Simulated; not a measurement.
# Preparing Ta2Cd2O7 (Fd-3m) as a host crystal, part 3 of 4

Aim: the runs on the perfect crystal Ta2Cd2O7 (Fd-3m) that a defect calculation needs first.

Plane-wave PAW DFT, r2SCAN; relaxation of the host's cell and atoms (the session's first sound run).

So far. Step 3 (Dielectric tensors of the host): The electronic dielectric tensor is isotropic, 5.83. The static dielectric tensor is isotropic, 189.3.

## (6) Defect free supercell relaxed from its symmetric sites

This cell, the one that will hold the defects, is built from the relaxed host. Its coarser k-points can move the atoms a little, so it is relaxed from the symmetric sites, as the reference for the test of stability.

This step: plane-wave PAW DFT, r2SCAN; relaxation of the defect-free supercell from its symmetric sites.

Input file pristine.symmetric/input.yaml:

```yaml
crystal:
  lattice:
    - [0.0, 5.1955188515, 5.1955188515]
    - [5.1955188515, 0.0, 5.1955188515]
    - [5.1955188515, 5.1955188515, 0.0]
  atoms:
    - { symbol: Ta, position: [0.625, 0.625, 0.625] }
    - { symbol: Ta, position: [0.125, 0.625, 0.625] }
    - { symbol: Ta, position: [0.625, 0.625, 0.125] }
    - { symbol: Ta, position: [0.625, 0.125, 0.625] }
    - { symbol: Cd, position: [0.125, 0.125, 0.125] }
    - { symbol: Cd, position: [0.625, 0.125, 0.125] }
    - { symbol: Cd, position: [0.125, 0.125, 0.625] }
    - { symbol: Cd, position: [0.125, 0.625, 0.125] }
    - { symbol: O, position: [0.557077753, 0.557077753, 0.942922247] }
    - { symbol: O, position: [0.307077753, 0.307077753, 0.692922247] }
    - { symbol: O, position: [0.942922247, 0.557077753, 0.942922247] }
    - { symbol: O, position: [0.942922247, 0.557077753, 0.557077753] }
    - { symbol: O, position: [0.557077753, 0.942922247, 0.942922247] }
    - { symbol: O, position: [0.557077753, 0.942922247, 0.557077753] }
    - { symbol: O, position: [0.307077753, 0.692922247, 0.307077753] }
    - { symbol: O, position: [0.692922247, 0.307077753, 0.692922247] }
    - { symbol: O, position: [0.25, 0.25, 0.25] }
    - { symbol: O, position: [0.0, 0.0, 0.0] }
    - { symbol: O, position: [0.942922247, 0.942922247, 0.557077753] }
    - { symbol: O, position: [0.692922247, 0.307077753, 0.307077753] }
    - { symbol: O, position: [0.307077753, 0.692922247, 0.692922247] }
    - { symbol: O, position: [0.692922247, 0.692922247, 0.307077753] }
basis:
  ecutwfc: 500
  xc_grid: 2
hamiltonian:
  xc: r2scan
kpoints:
  mp_grid: { grid: [1, 1, 1], shift: [0.25, 0.25, 0.25] }
scf:
  occupations: { method: fermi_dirac, width: 0.01 }
  max_iter: 80
output:
  forces: true
relax:
  f_tol: 0.01
  max_steps: 60
  escape_saddle: false
checkpoint:
  write: "../pristine.symmetric.run"
  compress: false
  write_wavefunctions: false
  write_every: 100000
```

Command:

```console
> dft run input.yaml --threads 4 --pin off --max-ram 13189MiB --backend cpu --events-out ev --progress --plain --runs-dir out
```

Numbers of over 12 decimals in the logs are rounded to 6 here.

What it wrote:

```text
[...]
Crystal: 22 atoms, lattice volume = 280.490 Å³
Basis set: ecut = 500 eV, 7119 PW (Γ), exchange–correlation on 108×108×108 points (8 copies of the dense FFT grid, shifted against one another)
Bands: 130, of which v1, the nominal top of the filled ones, is band 108 counted from 1 (107 counted from 0)
Symmetry: 12 space group operations
k-points: 1
[...]
SCF iter   1: F=—  HF=-80827.551221 eV  |F-HF|=—  |Δ(HF+E_count)|=         —  Δρ=1.32e-2  dr2=4.95e-1  dr2_τ=1.24e0  ethr=1.77e-3  ⟨swp⟩=6.0  Hψ=494  notcnv=0
[...]
SCF iter   7: F=-80827.764741 eV  HF=-80827.764741 eV  |F-HF|=4.54e-7  |Δ(HF+E_count)|=   1.32e-6  Δρ=2.60e-5  dr2=1.60e-6  dr2_τ=2.12e-7  ethr=1.16e-9  ⟨swp⟩=3.0  Hψ=469  notcnv=0
SCF 1 converged in 7 iterations: F = -80827.764741 eV  dr2 = 1.60e-6
[...]
relax step   1: F+E_penalty+E_count = -80827.76474050 eV  Δ(F+E_penalty+E_count) = +0.000e0 eV  max|allowed force component| = 1.690e-1 eV/Å  Δτ_max = 0.0000 Å  (7 SCF iters, dr2 threshold 2.50e-6 eV, accepted)
[...]
relax step   2: F+E_penalty+E_count = -80827.79072320 eV  Δ(F+E_penalty+E_count) = -2.598e-2 eV  max|allowed force component| = 7.005e-2 eV/Å  Δτ_max = 0.0193 Å  (7 SCF iters, dr2 threshold 1.79e-6 eV, accepted)
relax step   3: F+E_penalty+E_count = -80827.79603024 eV  Δ(F+E_penalty+E_count) = -5.307e-3 eV  max|allowed force component| = 5.296e-2 eV/Å  Δτ_max = 0.0167 Å  (7 SCF iters, dr2 threshold 3.07e-7 eV, accepted)
relax step   4: F+E_penalty+E_count = -80827.79626305 eV  Δ(F+E_penalty+E_count) = -2.328e-4 eV  max|allowed force component| = 4.187e-2 eV/Å  Δτ_max = 0.0027 Å  (5 SCF iters, dr2 threshold 4.82e-7 eV, accepted)
relax step   5: F+E_penalty+E_count = -80827.79582139 eV  Δ(F+E_penalty+E_count) = +4.417e-4 eV  max|allowed force component| = 2.763e-2 eV/Å  Δτ_max = 0.0047 Å  (5 SCF iters, dr2 threshold 1.00e-6 eV, rejected (line search))
SCF iter   1: F=—  HF=-80827.796357 eV  |F-HF|=—  |Δ(HF+E_count)|=         —  Δρ=3.37e-4  dr2=1.99e-4  dr2_τ=7.82e-3  ethr=1.41e-6  ⟨swp⟩=3.0  Hψ=241  notcnv=0  defer=8
[...]
SCF iter   6: F=-80827.796467 eV  HF=-80827.796467 eV  |F-HF|=3.38e-8  |Δ(HF+E_count)|=   3.16e-7  Δρ=4.96e-6  dr2=5.19e-8  dr2_τ=6.97e-9  ethr=4.63e-11  ⟨swp⟩=3.0  Hψ=433  notcnv=0
SCF 6 converged in 6 iterations: F = -80827.796467 eV  dr2 = 5.19e-8
relax step   6: F+E_penalty+E_count = -80827.79646652 eV  Δ(F+E_penalty+E_count) = -2.035e-4 eV  max|allowed force component| = 4.156e-3 eV/Å  Δτ_max = 0.0013 Å  (6 SCF iters, accepted)
[...]
SCF iter   2: F=-80827.796467 eV  HF=-80827.796467 eV  |F-HF|=2.46e-9  |Δ(HF+E_count)|=   5.78e-9  Δρ=1.78e-6  dr2=7.40e-9  dr2_τ=2.23e-9  ethr=2.38e-11  ⟨swp⟩=4.0  Hψ=319  notcnv=0
SCF 7 converged in 2 iterations: F = -80827.796467 eV  dr2 = 7.40e-9
SCF converged after 2 iterations
Free energy (F): -80827.796467 eV
[...]
Internal energy: -80827.796467 eV  (E = F + TS)
E sigma→0 (E₀):  -80827.796467 eV
Fermi energy:    10.786040 eV
[...]
--- Forces (eV/Å), atoms counted from 1 ---
  atom   1  Ta     0.00000000     0.00000000     0.00000000
  atom   2  Ta     0.00000000    -0.00000000     0.00000000
  atom   3  Ta     0.00000000    -0.00000000     0.00000000
  atom   4  Ta     0.00000000     0.00000000     0.00000000
  atom   5  Cd    -0.00000000     0.00000000    -0.00000000
  atom   6  Cd     0.00000000     0.00000000     0.00000000
  atom   7  Cd     0.00000000    -0.00000000     0.00000000
  atom   8  Cd    -0.00000000    -0.00000000     0.00000000
  atom   9  O      0.00415411     0.00415411    -0.00306513
  atom  10  O     -0.00363947    -0.00363947     0.00222979
  atom  11  O      0.00363947    -0.00222979     0.00363947
  atom  12  O     -0.00306513     0.00415411     0.00415411
  atom  13  O     -0.00222979     0.00363947     0.00363947
  atom  14  O      0.00415411    -0.00306513     0.00415411
  atom  15  O     -0.00363947     0.00222979    -0.00363947
  atom  16  O     -0.00415411     0.00306513    -0.00415411
  atom  17  O      0.00254293     0.00254293     0.00254293
  atom  18  O     -0.00254293    -0.00254293    -0.00254293
  atom  19  O      0.00363947     0.00363947    -0.00222979
  atom  20  O      0.00222979    -0.00363947    -0.00363947
  atom  21  O      0.00306513    -0.00415411    -0.00415411
  atom  22  O     -0.00415411    -0.00415411     0.00306513
  max |Σ_I F_I| component: 3.47e-18 eV/Å
--- Relaxed structure (6 steps of the walk, 5 accepted, 0 SCFs on fresh bases) ---
  F+E_penalty+E_count = -80827.79646652 eV   max|allowed force component| = 4.156e-3 eV/Å
  atoms:
    - { symbol: Ta, position: [0.625, 0.625, 0.625] }
    - { symbol: Ta, position: [0.125, 0.625, 0.625] }
    - { symbol: Ta, position: [0.625, 0.625, 0.125] }
    - { symbol: Ta, position: [0.625, 0.125, 0.625] }
    - { symbol: Cd, position: [0.125, 0.125, 0.125] }
    - { symbol: Cd, position: [0.625, 0.125, 0.125] }
    - { symbol: Cd, position: [0.125, 0.125, 0.625] }
    - { symbol: Cd, position: [0.125, 0.625, 0.125] }
    - { symbol: O, position: [0.559592, 0.559592, 0.940895] }
    - { symbol: O, position: [0.304561, 0.304561, 0.692582] }
    - { symbol: O, position: [0.945439, 0.557418, 0.945439] }
    - { symbol: O, position: [0.940895, 0.559592, 0.559592] }
    - { symbol: O, position: [0.557418, 0.945439, 0.945439] }
    - { symbol: O, position: [0.559592, 0.940895, 0.559592] }
    - { symbol: O, position: [0.304561, 0.692582, 0.304561] }
    - { symbol: O, position: [0.690408, 0.309105, 0.690408] }
    - { symbol: O, position: [0.250293, 0.250293, 0.250293] }
    - { symbol: O, position: [-0.000293, -0.000293, -0.000293] }
    - { symbol: O, position: [0.945439, 0.945439, 0.557418] }
    - { symbol: O, position: [0.692582, 0.304561, 0.304561] }
    - { symbol: O, position: [0.309105, 0.690408, 0.690408] }
    - { symbol: O, position: [0.690408, 0.690408, 0.309105] }
```

Run time: 11 s. Hardware: 4 threads of Arm Neoverse V1, shared host; peak memory 0.69 GiB; 40 s of CPU time.

Step by step:

```
step  energy less that of the first step (eV)  largest force component (eV/Å)
   1                                   0.0000                          0.1690
   2                                  -0.0260                          0.0700
   3                                  -0.0313                          0.0530
   4                                  -0.0315                          0.0419
   5                                  -0.0311                          0.0276
   6                                  -0.0317                          0.0042
```

Relaxation step 5 was tried and not accepted.

Forces are held to the 12 operations that the run works with; a distortion that breaks them can't arise in this run.

The atoms that moved most (Å):

```
atom      dx      dy      dz  length
 O15  -0.015  -0.026  -0.015   0.034
 O20  -0.026  -0.015  -0.015   0.034
 O10  -0.015  -0.015  -0.026   0.034
 O11   0.015   0.026   0.015   0.034
 O19   0.015   0.015   0.026   0.034
 O13   0.026   0.015   0.015   0.034
 O16  -0.003  -0.026  -0.003   0.026
 O22  -0.003  -0.003  -0.026   0.026
```

Final coordinates:

```xyz
22
Lattice="0.0000 5.1955 5.1955 5.1955 0.0000 5.1955 5.1955 5.1955 0.0000" Properties=species:S:1:pos:R:3 pbc="T T T"
Ta    6.4944    6.4944    6.4944
Ta    6.4944    3.8966    3.8966
Ta    3.8966    3.8966    6.4944
Ta    3.8966    6.4944    3.8966
Cd    1.2989    1.2989    1.2989
Cd    1.2989    3.8966    3.8966
Cd    3.8966    3.8966    1.2989
Cd    3.8966    1.2989    3.8966
O     7.7958    7.7958    5.8147
O     5.1807    5.1807    3.1647
O     7.8081    9.8241    7.8081
O     5.8147    7.7958    7.7958
O     9.8241    7.8081    7.8081
O     7.7958    5.8147    7.7958
O     5.1807    3.1647    5.1807
O     5.1930    7.1741    5.1930
O     2.6008    2.6008    2.6008
O    -0.0030   -0.0030   -0.0030
O     7.8081    7.8081    9.8241
O     3.1647    5.1807    5.1807
O     7.1741    5.1930    5.1930
O     5.1930    5.1930    7.1741
```

The relaxation ends 1.4 meV an atom lower, with a largest force component of 0.0042 eV/Å.

(Continued in part 4 of 4.)

[Logs are printed without paths, hosts, clocks, repeated set-up lines and the standing remarks that a program may print on its own settings, such as how far it seeks lower states.]

[Hosts, paths, dates, database ids (printed as entryN), source tags and the programs' standing remarks are cut or masked in the printed files.]

[Runs of the host that timed out are not shown.]

[For some hosts the program warned that the k-mesh of the response run may be too coarse for force constants and the static dielectric constant; such warnings are not always shown.]
